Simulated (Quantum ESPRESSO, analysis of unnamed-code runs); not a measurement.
# AlH3 (R-3c), nudged elastic band: V_H hop (2.5 Å) (q = +1) (Quantum ESPRESSO), part 3 of 3

Aim: the barrier of one jump in AlH3 (R-3c) at charge +1: V_H hop (2.5 Å). The model is a cell of 64 host atoms with 1 H taken out; H is the atom that moves.

Quantum ESPRESSO 7.5; Quantum ESPRESSO plane-wave DFT, PBEsol, GBRV 1.5 PBEsol potentials; nudged elastic band between two relaxed defect structures at fixed charge in a uniform background.

So far: The starting structure; Relaxation of the start point, charge +1; Relaxation of the end point, charge +1.

## (4) Nudged elastic band, charge +1

3 movable images are laid between the ends by interpolation. Each image feels the true force across the path and a spring force along it. The highest image is set to climb to the top of the path.

This step: Quantum ESPRESSO plane-wave DFT, PBEsol, GBRV 1.5 PBEsol potentials; nudged elastic band between two relaxed defect structures at fixed charge in a uniform background.

Input file neb.in:

```
BEGIN
BEGIN_PATH_INPUT
&PATH
  restart_mode = 'from_scratch'
  string_method = 'neb'
  nstep_path = 45
  ds = 1.5
  opt_scheme = 'broyden'
  num_of_images = 5
  k_max = 0.3
  k_min = 0.2
  CI_scheme = 'auto'
  path_thr = 0.05
/
END_PATH_INPUT
BEGIN_ENGINE_INPUT
&CONTROL
  prefix = 'pwscf'
  outdir = './tmp'
  pseudo_dir = './pseudo'
  disk_io = 'low'
/
&SYSTEM
  ibrav = 0
  nat = 63
  ntyp = 2
  ecutwfc = 40
  ecutrho = 324
  nbnd = 51
  occupations = 'fixed'
  tot_charge = 1
  nosym = .true.
/
&ELECTRONS
  conv_thr = 6d-08
  electron_maxstep = 100
  mixing_beta = 0.5
/
ATOMIC_SPECIES
Al    26.9815 al_pbesol_v1.uspp.F.UPF
H      1.0080 h_pbesol_v1.4.uspp.F.UPF
CELL_PARAMETERS angstrom
   4.3441061646    2.5080709156    7.8486203923
  -4.3441061646    2.5080709156    7.8486203923
   0.0000000000   -5.0161416312    7.8486203914
BEGIN_POSITIONS
FIRST_IMAGE
ATOMIC_POSITIONS crystal
Al     0.2510220241    0.2489859198    0.2502390169
Al    -0.0071868661    0.0057182092    0.0090961292
H      0.2059979267    0.3735051333    0.0443513596
H      0.3754088742    0.0433473419    0.2063903848
H      0.4566917876    0.2943077864    0.1238496366
H      0.1265419391    0.4529329548    0.2963871066
H      0.2958406833    0.1242077890    0.4560705055
H      0.0452771872    0.2036334186    0.3763233107
Al     0.2472555319    0.2509772967    0.7518502055
Al    -0.0025540241    0.0013147062    0.4995495177
H      0.2058274541    0.3746571967    0.5454102789
H      0.3811360503    0.0474132175    0.7035696385
H      0.4486571806    0.3081897790    0.6282317731
H      0.1210904125    0.4559975902    0.7943132945
H      0.2941729427    0.1258948029    0.9554924264
H      0.0402690560    0.2081693923    0.8799362695
Al     0.2488550513    0.7508098183    0.2478592845
Al     0.0010945724    0.4956211178    0.0004289298
H      0.2035824690    0.8785742678    0.0423932971
H      0.3697277749    0.5460979688    0.2024714884
H      0.4549531145    0.7937390929    0.1250111988
H      0.1300843185    0.9520594319    0.2972039605
H      0.3037406461    0.6207087438    0.4517548154
H      0.0453610761    0.7054056712    0.3745281003
Al     0.2253809340    0.7901522579    0.7597093794
Al     0.0006643571    0.4992994388    0.5005217457
H      0.2035067974    0.8652792760    0.5543163276
H      0.4468339217    0.7979382731    0.6292987499
H      0.1134605659    0.9888085126    0.7896782471
H      0.3018623159    0.6218343899    0.9417121336
H      0.0551900954    0.7002117743    0.8685018612
Al     0.7577993132    0.2408253710    0.2439819991
Al     0.4998160964   -0.0005158702    0.0007435498
H      0.7103619534    0.3700280060    0.0415662367
H      0.8754700331    0.0297016970    0.2201862311
H      0.9591461781    0.2885425806    0.1259899883
H      0.6367050401    0.4601746913    0.2611142750
H      0.7922331767    0.1300648498    0.4530471441
H      0.5472783726    0.2072064938    0.3707639067
Al     0.7496494828    0.2493725370    0.7541515278
Al     0.5018563504    0.0018465905    0.4989419671
H      0.6955537304    0.3811540216    0.5495590235
H      0.8719639039    0.0453110360    0.7064345749
H      0.9540095447    0.2945369301    0.6264747755
H      0.6296611219    0.4554620882    0.7937906519
H      0.7914452889    0.1238533446    0.9613766913
H      0.5447787021    0.2052334989    0.8765947904
Al     0.7531728583    0.7499049779    0.2487752374
Al     0.5034027753    0.4980428926   -0.0011832225
H      0.7053290654    0.8730899090    0.0463614981
H      0.8786347108    0.5431207197    0.2046690167
H      0.9583000252    0.7965903902    0.1201612854
H      0.6206028758    0.9523017421    0.2978454315
H      0.7965438534    0.6250533320    0.4538056182
H      0.5470314557    0.6953364878    0.3847510561
Al     0.7501115007    0.7493798635    0.7503567559
Al     0.5252101259    0.4899860638    0.4597260533
H      0.7054131574    0.8749277771    0.5443076675
H      0.8754863976    0.5448420607    0.7049875936
H      0.9541090193    0.7963845768    0.6240734692
H      0.6243292669    0.9535573479    0.7966164073
H      0.7968565909    0.6235281184    0.9551398864
H      0.5448060411    0.7045167904    0.8750924900
INTERMEDIATE_IMAGE
ATOMIC_POSITIONS crystal
Al     0.2500965615    0.2491249496    0.2505818424
Al    -0.0047232945    0.0039608830    0.0069674692
[... 61 atom lines left out ...]
INTERMEDIATE_IMAGE
ATOMIC_POSITIONS crystal
Al     0.2491710988    0.2492639793    0.2509246680
Al    -0.0022597228    0.0022035568    0.0048388092
[... 61 atom lines left out ...]
INTERMEDIATE_IMAGE
ATOMIC_POSITIONS crystal
Al     0.2482456362    0.2494030091    0.2512674936
Al     0.0002038489    0.0004462306    0.0027101492
[... 61 atom lines left out ...]
LAST_IMAGE
ATOMIC_POSITIONS crystal
Al     0.2473201736    0.2495420389    0.2516103192
Al     0.0026674206   -0.0013110956    0.0005814892
[... 2 atom lines left out ...]
H      0.4531781507    0.3047846236    0.1157044412
[... 19 atom lines left out ...]
Al     0.2509581584    0.7504508224    0.7462084360
[... 2 atom lines left out ...]
H      0.4560685191    0.7942055740    0.6234817271
[... 1 atom line left out ...]
H      0.3044769883    0.6184367574    0.9514688419
[... 9 atom lines left out ...]
Al     0.7748119693    0.2096348070    0.7403828632
[... 1 atom line left out ...]
H      0.6986524203    0.3777393378    0.5586467875
[... 2 atom lines left out ...]
H      0.3713390129    0.5443525838    0.7065104350
[... 1 atom line left out ...]
H      0.5536132897    0.2020093530    0.8707768363
[... 1 atom line left out ...]
Al     0.4750170312    0.5098193598    0.0405702533
[... 4 atom lines left out ...]
H      0.7941227352    0.6265664237    0.4560080981
H      0.5438469058    0.7057668424    0.3764204801
[... 1 atom line left out ...]
Al     0.4970023057    0.5020408325    0.5015805188
[... 5 atom lines left out ...]
H      0.5517561395    0.6912598692    0.8720395176
END_POSITIONS
K_POINTS gamma
END_ENGINE_INPUT
END
```

Launch:

```sh
> OMP_NUM_THREADS=1 mpirun -n 4 neb.x -ni 2 -inp neb.in > neb.out
```

Output:

```text
[shortened: banners, details of potentials and solvers, and blank lines are left out]
[banner, memory and clock lines left out]
     path-images division:  nimage    =       2
     initial path length           =  5.1525 bohr
     initial inter-image distance  =  1.2881 bohr
     string_method                 =    neb
     restart_mode                  =    from_scratch
     opt_scheme                    =    broyden
     num_of_images                 =    5
     nstep_path                    =    45
     CI_scheme                     =    auto
     first_last_opt                =    F
     use_freezing                  =    F
     ds                            =    1.5000 a.u.
     k_max                         =    0.3000 a.u.
     k_min                         =    0.2000 a.u.
     path_thr                      =    0.0500 eV / A
     ------------------------------ iteration   1 ------------------------------
     activation energy (->) =   1.545417 eV
     activation energy (<-) =   1.545795 eV
     image        energy (eV)        error (eV/A)        frozen
         1      -2187.5966929            0.019334            T
         2      -2186.9675235            1.585985            F
         3      -2186.0512761            0.763287            F
         4      -2186.9656974            1.583653            F
         5      -2187.5970710            0.019610            T
     climbing image =  3
     path length          =  5.152 bohr
     inter-image distance =  1.288 bohr
     ------------------------------ iteration   2 ------------------------------
     activation energy (->) =   1.447569 eV
     activation energy (<-) =   1.447947 eV
     image        energy (eV)        error (eV/A)        frozen
         1      -2187.5966929            0.019334            T
         2      -2186.9761907            0.848625            F
         3      -2186.1491238            0.552155            F
         4      -2186.9734140            0.844407            F
         5      -2187.5970710            0.019610            T
     climbing image =  3
     path length          =  5.164 bohr
[...]
------------------------------ iteration   3 ------------------------------
     activation energy (->) =   1.295664 eV
     activation energy (<-) =   1.296042 eV
     image        energy (eV)        error (eV/A)        frozen
         1      -2187.5966929            0.019334            T
         2      -2186.9981811            0.342474            F
         3      -2186.3010286            0.464281            F
         4      -2186.9938829            0.347767            F
         5      -2187.5970710            0.019610            T
     climbing image =  3
     path length          =  5.254 bohr
[...]
------------------------------ iteration   4 ------------------------------
     activation energy (->) =   1.237367 eV
     activation energy (<-) =   1.237745 eV
     image        energy (eV)        error (eV/A)        frozen
         1      -2187.5966929            0.019334            T
         2      -2187.0429445            0.297363            F
         3      -2186.3593256            0.429173            F
         4      -2187.0387025            0.296790            F
         5      -2187.5970710            0.019610            T
     climbing image =  3
     path length          =  5.305 bohr
[...]
------------------------------ iteration   5 ------------------------------
     activation energy (->) =   1.055704 eV
     activation energy (<-) =   1.056082 eV
     image        energy (eV)        error (eV/A)        frozen
         1      -2187.5966929            0.019334            T
         2      -2187.1557531            0.312424            F
         3      -2186.5409889            0.250688            F
         4      -2187.1526983            0.312756            F
         5      -2187.5970710            0.019610            T
     climbing image =  3
     path length          =  5.613 bohr
[...]
------------------------------ iteration   6 ------------------------------
     activation energy (->) =   1.025867 eV
     activation energy (<-) =   1.026245 eV
     image        energy (eV)        error (eV/A)        frozen
         1      -2187.5966929            0.019334            T
         2      -2187.1729089            0.255955            F
         3      -2186.5708257            0.196521            F
         4      -2187.1700994            0.251442            F
         5      -2187.5970710            0.019610            T
     climbing image =  3
     path length          =  5.668 bohr
[...]
------------------------------ iteration   7 ------------------------------
     activation energy (->) =   0.998693 eV
     activation energy (<-) =   0.999071 eV
     image        energy (eV)        error (eV/A)        frozen
         1      -2187.5966929            0.019334            T
         2      -2187.1855895            0.230770            F
         3      -2186.5979999            0.152199            F
         4      -2187.1830767            0.226448            F
         5      -2187.5970710            0.019610            T
     climbing image =  3
     path length          =  5.749 bohr
[...]
------------------------------ iteration   8 ------------------------------
     activation energy (->) =   0.970690 eV
     activation energy (<-) =   0.971068 eV
     image        energy (eV)        error (eV/A)        frozen
         1      -2187.5966929            0.019334            T
         2      -2187.1973729            0.184468            F
         3      -2186.6260026            0.131033            F
         4      -2187.1951873            0.180594            F
         5      -2187.5970710            0.019610            T
     climbing image =  3
     path length          =  5.866 bohr
[...]
------------------------------ iteration   9 ------------------------------
     activation energy (->) =   0.939641 eV
     activation energy (<-) =   0.940019 eV
     image        energy (eV)        error (eV/A)        frozen
         1      -2187.5966929            0.019334            T
         2      -2187.2043607            0.167830            F
         3      -2186.6570518            0.099926            F
         4      -2187.2024102            0.169858            F
         5      -2187.5970710            0.019610            T
     climbing image =  3
     path length          =  6.075 bohr
[...]
------------------------------ iteration  10 ------------------------------
     activation energy (->) =   0.933085 eV
     activation energy (<-) =   0.933463 eV
     image        energy (eV)        error (eV/A)        frozen
         1      -2187.5966929            0.019334            T
         2      -2187.2116435            0.136957            F
         3      -2186.6636082            0.107830            F
         4      -2187.2097519            0.137986            F
         5      -2187.5970710            0.019610            T
     climbing image =  3
     path length          =  6.126 bohr
[...]
------------------------------ iteration  11 ------------------------------
     activation energy (->) =   0.926490 eV
     activation energy (<-) =   0.926868 eV
     image        energy (eV)        error (eV/A)        frozen
         1      -2187.5966929            0.019334            T
         2      -2187.2207121            0.087205            F
         3      -2186.6702032            0.095934            F
         4      -2187.2188233            0.087959            F
         5      -2187.5970710            0.019610            T
     climbing image =  3
     path length          =  6.147 bohr
[...]
------------------------------ iteration  12 ------------------------------
     activation energy (->) =   0.913505 eV
     activation energy (<-) =   0.913883 eV
     image        energy (eV)        error (eV/A)        frozen
         1      -2187.5966929            0.019334            T
         2      -2187.2350970            0.077229            F
         3      -2186.6831882            0.062437            F
         4      -2187.2331346            0.077839            F
         5      -2187.5970710            0.019610            T
     climbing image =  3
     path length          =  6.188 bohr
[...]
------------------------------ iteration  13 ------------------------------
     activation energy (->) =   0.904319 eV
     activation energy (<-) =   0.904698 eV
     image        energy (eV)        error (eV/A)        frozen
         1      -2187.5966929            0.019334            T
         2      -2187.2418469            0.068040            F
         3      -2186.6923734            0.046908            F
         4      -2187.2397768            0.068619            F
         5      -2187.5970710            0.019610            T
     climbing image =  3
     path length          =  6.228 bohr
[...]
------------------------------ iteration  14 ------------------------------
     activation energy (->) =   0.897928 eV
     activation energy (<-) =   0.898306 eV
     image        energy (eV)        error (eV/A)        frozen
         1      -2187.5966929            0.019334            T
         2      -2187.2443368            0.065970            F
         3      -2186.6987653            0.045497            F
         4      -2187.2421498            0.065856            F
         5      -2187.5970710            0.019610            T
     climbing image =  3
     path length          =  6.269 bohr
[...]
------------------------------ iteration  15 ------------------------------
     activation energy (->) =   0.895049 eV
     activation energy (<-) =   0.895427 eV
     image        energy (eV)        error (eV/A)        frozen
         1      -2187.5966929            0.019334            T
         2      -2187.2451244            0.056753            F
         3      -2186.7016440            0.042737            F
         4      -2187.2428574            0.056651            F
         5      -2187.5970710            0.019610            T
     climbing image =  3
     path length          =  6.287 bohr
[...]
------------------------------ iteration  16 ------------------------------
     activation energy (->) =   0.892595 eV
     activation energy (<-) =   0.892973 eV
     image        energy (eV)        error (eV/A)        frozen
         1      -2187.5966929            0.019334            T
         2      -2187.2460850            0.040386            F
         3      -2186.7040980            0.042738            F
         4      -2187.2437406            0.040291            F
         5      -2187.5970710            0.019610            T
     climbing image =  3
     path length          =  6.301 bohr
     inter-image distance =  1.575 bohr
     neb: convergence achieved in  16 iterations
```

Images along the path:

| image | path (Å) | energy (eV) | H45: x, y, z (Å) |
| --- | --- | --- | --- |
| 0 | 0.000 | 0.0000 | 0.757, -1.260, 14.747 |
| 1 | 0.921 | 0.3506 | 0.378, -1.353, 14.197 |
| 2 | 1.670 | 0.8926 | 0.001, -1.255, 13.737 |
| 3 | 2.416 | 0.3530 | -0.374, -1.157, 13.278 |
| 4 | 3.334 | -0.0004 | -0.752, -1.247, 12.732 |

Read from the output:

| Quantity | Value |
| --- | --- |
| barrier forward | 0.8926 eV |
| barrier backward | 0.8930 eV |
| end less start | -3.78e-4 eV |
| hop length | 2.517 Å |

The band met its tolerance of 0.05 eV/Å after 16 iterations, with image 2 on top (the start counts as 0). H45, which moves farthest between the ends, has 2 Al at 1.73 Å nearest at the start and 4 Al at 2.15 to 2.47 Å and 4 H at 2.23 to 2.41 Å at the top.

## (5) Results

- barrier forward: 0.89 eV
- barrier backward: 0.89 eV
- end less start: 0.00 eV
- hop length: 2.52 Å
- band iterations, as the log counts them: 16

In words: The top of the band lies 0.89 eV above the start and 0.89 eV above the end, which are alike in energy and neighbours. For hydrogen, zero-point energy and tunnelling change the rate much, so no rate follows from this barrier alone. The order of the top as a saddle was not checked for all atoms, so a bent path could be lower. No image-charge correction is applied; it largely cancels along a path if the charge stays localised alike. Limits: sampling at the zone centre alone can move energies of charged and open-shell states by tenths of an eV or more in cells of this size; periodic copies of the defect are only 8.7 Å apart.

[Logs are printed without paths, hosts, clocks, repeated set-up lines and the standing remarks that a program may print on its own settings, such as how far it seeks lower states.]

[Hosts, paths, dates, database ids (printed as entryN), source tags and the programs' standing remarks are cut or masked in the printed files.]
